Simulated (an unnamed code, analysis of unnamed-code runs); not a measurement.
# Ni adatom (on top) on monolayer CdBr2, part 2 of 3

Question: how strongly does the Ni adatom (on top) bind to monolayer CdBr2, in which spin state, and does it put states into the gap? Model: a cell of 27 host atoms with 1 Ni put in, with vacuum above and below.

unnamed code; plane-wave PAW DFT, PBE; supercells relaxed in a periodic cell with vacuum, the primitive cell and the final single points with the Coulomb interaction cut along the normal.

So far, gap on the k-mesh (eV): step 4 (band edges against the vacuum level) 3.24.

## 5. Relaxing the neutral defect

Level of this step: plane-wave PAW DFT, PBE, fully periodic cell with vacuum; relaxation of a defect in a monolayer at fixed charge, a uniform background where charged (unnamed code).

Atoms start from random displacements, so no symmetry is imposed. The relaxation runs in a plain periodic cell, 22 Å high against 38 Å with the cut-off, with 19 Å between the perfect sheet and its image; that is cheaper, but a defect with a dipole feels the field of its images there. Several total moments are run in turn (0 without spin polarisation, the others held), because an open shell can settle in more than one spin state.

File q0.relax_smeared/input.yaml:

```yaml
crystal:
  lattice:
    - [12.18302021, 0.0, 0.0]
    - [-6.09151011, 10.550805, 0.0]
    - [0.0, 0.0, 22.0]
  atoms:
    - { symbol: Cd, position: [0.22222222, 0.11111111, 0.5] }
    - { symbol: Br, position: [0.0, 0.0, 0.42873334] }
    - { symbol: Br, position: [0.11111111, 0.22222222, 0.57126666] }
    - { symbol: Cd, position: [0.22222222, 0.44444444, 0.5] }
    - { symbol: Br, position: [0.0, 0.33333333, 0.42873334] }
    - { symbol: Br, position: [0.11111111, 0.55555556, 0.57126666] }
    - { symbol: Cd, position: [0.22222222, 0.77777778, 0.5] }
    - { symbol: Br, position: [0.0, 0.66666667, 0.42873334] }
    - { symbol: Br, position: [0.11111111, 0.88888889, 0.57126666] }
    - { symbol: Cd, position: [0.55555556, 0.11111111, 0.5] }
    - { symbol: Br, position: [0.33333333, 0.0, 0.42873334] }
    - { symbol: Br, position: [0.44444444, 0.22222222, 0.57126666] }
    - { symbol: Cd, position: [0.55555556, 0.44444444, 0.5] }
    - { symbol: Br, position: [0.33333333, 0.33333333, 0.42873334] }
    - { symbol: Br, position: [0.44444444, 0.55555556, 0.57126666] }
    - { symbol: Cd, position: [0.55555556, 0.77777778, 0.5] }
    - { symbol: Br, position: [0.33333333, 0.66666667, 0.42873334] }
    - { symbol: Br, position: [0.44444444, 0.88888889, 0.57126666] }
    - { symbol: Cd, position: [0.88888889, 0.11111111, 0.5] }
    - { symbol: Br, position: [0.66666667, 0.0, 0.42873334] }
    - { symbol: Br, position: [0.77777778, 0.22222222, 0.57126666] }
    - { symbol: Cd, position: [0.88888889, 0.44444444, 0.5] }
    - { symbol: Br, position: [0.66666667, 0.33333333, 0.42873334] }
    - { symbol: Br, position: [0.77777778, 0.55555556, 0.57126666] }
    - { symbol: Cd, position: [0.88888889, 0.77777778, 0.5] }
    - { symbol: Br, position: [0.66666667, 0.66666667, 0.42873334] }
    - { symbol: Br, position: [0.77777778, 0.88888889, 0.57126666] }
    - { symbol: Ni, position: [0.444444, 0.555556, 0.67981082] }
basis:
  ecutwfc: 420
  xc_grid: 2
hamiltonian:
  xc: pbe
kpoints:
  mp_grid: { grid: [2, 2, 1] }
scf:
  occupations: { method: fermi_dirac, width: 0.01 }
  max_iter: 100
output:
  forces: true
relax:
  f_tol: 0.02
  max_steps: 80
  random_displacement: { amplitude: 0.08, seed: 3194 }
```

Run with:

```bash
> dft run input.yaml --threads 4 --pin off --max-ram 10362MiB --backend cpu --events-out ev --progress --plain --runs-dir out
```

Numbers of over 12 decimals in the logs are rounded to 6 here.

Output:

```text
[...]
Crystal: 28 atoms, lattice volume = 2827.895 Å³
Basis set: ecut = 420 eV, 55267 PW (Γ), exchange–correlation on 180×180×300 points (8 copies of the dense FFT grid, shifted against one another)
Bands: 195, of which v1, the nominal top of the filled ones, is band 162 counted from 1 (161 counted from 0)
Symmetry: 1 space group operations
k-points: 4
[...]
SCF iter   1: F=—  HF=-130246.638291 eV  |F-HF|=—  |Δ(HF+E_count)|=         —  Δρ=9.54e-3  dr2=2.99e0  ethr=1.77e-3  ⟨swp⟩=7.5  Hψ=3401  notcnv=0  defer=92
[...]
SCF iter  20: F=-130246.345521 eV  HF=-130246.345524 eV  |F-HF|=3.02e-6  |Δ(HF+E_count)|=   3.08e-7  Δρ=1.10e-5  dr2=3.33e-6  ethr=3.09e-9  ⟨swp⟩=2.0  Hψ=1504  notcnv=0
SCF 1 converged in 20 iterations: F = -130246.345521 eV  dr2 = 3.33e-6
[...]
relax step   1: F+E_penalty+E_count = -130246.34552095 eV  Δ(F+E_penalty+E_count) = +0.000e0 eV  max|allowed force component| = 1.446e0 eV/Å  Δτ_max = 0.0000 Å  (20 SCF iters, dr2 threshold 1.00e-5 eV, accepted)
[...]
relax step   2: F+E_penalty+E_count = -130246.73385520 eV  Δ(F+E_penalty+E_count) = -3.883e-1 eV  max|allowed force component| = 8.652e-1 eV/Å  Δτ_max = 0.1949 Å  (14 SCF iters, dr2 threshold 1.00e-4 eV, accepted)
relax step   3: F+E_penalty+E_count = -130246.73923708 eV  Δ(F+E_penalty+E_count) = -5.382e-3 eV  max|allowed force component| = 8.470e-1 eV/Å  Δτ_max = 0.0091 Å  (6 SCF iters, dr2 threshold 4.68e-5 eV, accepted)
relax step   4: F+E_penalty+E_count = -130246.81698971 eV  Δ(F+E_penalty+E_count) = -7.775e-2 eV  max|allowed force component| = 2.665e-1 eV/Å  Δτ_max = 0.1915 Å  (22 SCF iters, dr2 threshold 1.00e-4 eV, accepted)
relax step   5: F+E_penalty+E_count = -130246.82195091 eV  Δ(F+E_penalty+E_count) = -4.961e-3 eV  max|allowed force component| = 4.163e-2 eV/Å  Δτ_max = 0.0417 Å  (9 SCF iters, dr2 threshold 7.04e-6 eV, accepted)
[...]
relax step   6: F+E_penalty+E_count = -130246.82396329 eV  Δ(F+E_penalty+E_count) = -2.012e-3 eV  max|allowed force component| = 9.982e-3 eV/Å  Δτ_max = 0.0398 Å  (10 SCF iters, accepted)
SCF converged after 10 iterations
Free energy (F): -130246.823963 eV
[...]
Internal energy: -130246.815869 eV  (E = F + TS)
E sigma→0 (E₀):  -130246.819916 eV
Entropy (-TS):   -0.008094 eV (-0.289 meV/atom)
Fermi energy:    -0.842859 eV
[...]
--- Forces (eV/Å), atoms counted from 1 ---
  atom   1  Cd     0.00035186     0.00107578    -0.00213800
  atom   2  Br    -0.00143911    -0.00049441     0.00004639
  atom   3  Br     0.00161827     0.00478721    -0.00001129
  atom   4  Cd     0.00350258     0.00288044    -0.00199295
  atom   5  Br    -0.00268748    -0.00148109    -0.00111785
  atom   6  Br     0.00497828    -0.00129875    -0.00028156
  atom   7  Cd     0.00023678    -0.00051130    -0.00214689
  atom   8  Br     0.00034117    -0.00131259    -0.00010553
  atom   9  Br     0.00371466     0.00185136     0.00027685
  atom  10  Cd    -0.00106801    -0.00112967    -0.00030929
  atom  11  Br     0.00250783     0.00206419     0.00034829
  atom  12  Br    -0.00072366    -0.00195812    -0.00064220
  atom  13  Cd    -0.00380981     0.00265777    -0.00116767
  atom  14  Br     0.00091006    -0.00013655     0.00037904
  atom  15  Br    -0.00495581    -0.00284283     0.00998426
  atom  16  Cd     0.00005929    -0.00487336    -0.00056978
  atom  17  Br    -0.00009685     0.00073627     0.00097729
  atom  18  Br    -0.00283347     0.00080996    -0.00019844
  atom  19  Cd    -0.00080094    -0.00063639     0.00174306
  atom  20  Br     0.00100961     0.00008629    -0.00018387
  atom  21  Br    -0.00129133    -0.00161679    -0.00008097
  atom  22  Cd    -0.00139681     0.00025827     0.00181727
  atom  23  Br     0.00103115     0.00015987     0.00060180
  atom  24  Br     0.00208131    -0.00008468    -0.00045044
  atom  25  Cd    -0.00179420    -0.00040955     0.00106617
  atom  26  Br    -0.00021952    -0.00131008     0.00044211
  atom  27  Br    -0.00105272     0.00159403    -0.00019579
  atom  28  Ni     0.00181720     0.00112941    -0.00603324
  max |Σ_I F_I| component: 5.68e-5 eV/Å
--- Relaxed structure (6 steps of the walk, 6 accepted, 0 SCFs on fresh bases) ---
  F+E_penalty+E_count = -130246.82396329 eV   max|allowed force component| = 9.982e-3 eV/Å
  atoms:
    - { symbol: Cd, position: [0.221883, 0.111526, 0.501144] }
    - { symbol: Br, position: [-1.632052485887192e-5, 0.000507, 0.429381] }
    - { symbol: Br, position: [0.110042, 0.221932, 0.572504] }
    - { symbol: Cd, position: [0.215291, 0.441706, 0.498988] }
    - { symbol: Br, position: [-0.002703, 0.332792, 0.428110] }
    - { symbol: Br, position: [0.110057, 0.556373, 0.572468] }
    - { symbol: Cd, position: [0.221957, 0.778559, 0.501139] }
    - { symbol: Br, position: [-4.092703495511829e-5, 0.667747, 0.429368] }
    - { symbol: Br, position: [0.110559, 0.889371, 0.572393] }
    - { symbol: Cd, position: [0.554865, 0.111629, 0.501223] }
    - { symbol: Br, position: [0.332906, 0.000512, 0.429660] }
    - { symbol: Br, position: [0.444482, 0.222248, 0.572544] }
    - { symbol: Cd, position: [0.559040, 0.440773, 0.498618] }
    - { symbol: Br, position: [0.333100, 0.333365, 0.429676] }
    - { symbol: Br, position: [0.444041, 0.556073, 0.570689] }
    - { symbol: Cd, position: [0.559242, 0.786747, 0.498603] }
    - { symbol: Br, position: [0.333264, 0.667938, 0.429716] }
    - { symbol: Br, position: [0.444603, 0.890481, 0.572525] }
    - { symbol: Cd, position: [0.889449, 0.111691, 0.500975] }
    - { symbol: Br, position: [0.668557, 0.004749, 0.427945] }
    - { symbol: Br, position: [0.777988, 0.223180, 0.571871] }
    - { symbol: Cd, position: [0.889403, 0.446019, 0.500941] }
    - { symbol: Br, position: [0.668449, 0.332198, 0.427929] }
    - { symbol: Br, position: [0.778134, 0.556113, 0.572209] }
    - { symbol: Cd, position: [0.888688, 0.778434, 0.500794] }
    - { symbol: Br, position: [0.665900, 0.667183, 0.429846] }
    - { symbol: Br, position: [0.778260, 0.890304, 0.572225] }
    - { symbol: Ni, position: [0.429926, 0.547569, 0.667408] }
```

It took 2.2 min on 4 threads of Intel Xeon 6975P-C (Granite Rapids), shared host; peak memory 8.6 GiB; 8.2 min of CPU time.

In the next tables energies count from the displaced start, and moves from the positions in the input.

Step by step:

| step | energy less that of the first step (eV) | largest force component (eV/Å) |
| --- | --- | --- |
| 1 | 0.0000 | 1.4463 |
| 2 | -0.3883 | 0.8652 |
| 3 | -0.3937 | 0.8470 |
| 4 | -0.4715 | 0.2665 |
| 5 | -0.4764 | 0.0416 |
| 6 | -0.4784 | 0.0100 |

The atoms that moved most (Å, from the sites as typed, ahead of the random displacement, the mean shift of all atoms taken out):

| atom | dx | dy | dz | length |
| --- | --- | --- | --- | --- |
| Ni28 | -0.118 | -0.089 | -0.274 | 0.311 |
| Cd16 | 0.000 | 0.090 | -0.032 | 0.095 |
| Cd13 | 0.075 | -0.043 | -0.031 | 0.092 |
| Cd4 | -0.058 | -0.033 | -0.023 | 0.071 |
| Br20 | 0.004 | 0.046 | -0.018 | 0.049 |
| Br23 | 0.039 | -0.017 | -0.019 | 0.046 |
| Br18 | 0.002 | 0.012 | 0.027 | 0.030 |
| Br12 | 0.010 | -0.004 | 0.027 | 0.029 |

The relaxed structure:

```xyz
28
Lattice="12.1830 0.0000 0.0000 -6.0915 10.5508 0.0000 0.0000 0.0000 22.0000" Properties=species:S:1:pos:R:3
Cd    2.0238    1.1767   11.0252
Br   -0.0033    0.0054    9.4464
Br   -0.0113    2.3416   12.5951
Cd   -0.0678    4.6604   10.9777
Br   -2.0601    3.5112    9.4184
Br   -2.0483    5.8702   12.5943
Cd   -2.0385    8.2144   11.0251
Br   -4.0681    7.0453    9.4461
Br   -4.0707    9.3836   12.5926
Cd    6.0799    1.1778   11.0269
Br    4.0527    0.0054    9.4525
Br    4.0613    2.3449   12.5960
Cd    4.1258    4.6505   10.9696
Br    2.0275    3.5173    9.4529
Br    2.0224    5.8670   12.5552
Cd    2.0208    8.3008   10.9693
Br   -0.0086    7.0473    9.4538
Br   -0.0078    9.3953   12.5956
Cd   10.1558    1.1784   11.0214
Br    8.1161    0.0501    9.4148
Br    8.1187    2.3547   12.5812
Cd    8.1187    4.7059   11.0207
Br    6.1201    3.5050    9.4144
Br    6.0925    5.8674   12.5886
Cd    6.0851    8.2131   11.0175
Br    4.0485    7.0393    9.4566
Br    4.0583    9.3934   12.5889
Ni    1.9023    5.7773   14.6830
```

All neutral relaxations:

| moment (μB) | filling | outcome | structures computed | largest displacement from the input (Å) | added thickness (Å) | time |
| --- | --- | --- | --- | --- | --- | --- |
| 0 | smeared | converged | 6 | 0.31 | 2.13 | 2.2 min |
| 2 | smeared | timeout | 7 | - | - | 26 min |

With the common shift of the atoms taken out, the largest displacement is 0.31 Å, and the sheet with its defect is 2.13 Å thicker than the perfect one.

The adatom ends 2.09 Å above the sheet's highest atom, with Br15 at 2.13 Å, Cd4 at 4.34 Å, Br3 at 4.45 Å and Br6 at 4.47 Å nearest.

[end of part 2 of 3]

[Logs are printed without paths, hosts, clocks, repeated set-up lines and the standing remarks that a program may print on its own settings, such as how far it seeks lower states.]

[Hosts, paths, dates, database ids (printed as entryN), source tags and the programs' standing remarks are cut or masked in the printed files.]

[Maps of the electrostatic potential energy from the unnamed code leave out the sawtooth potential of an applied field or a dipole correction, so their vacuum need not be flat.]
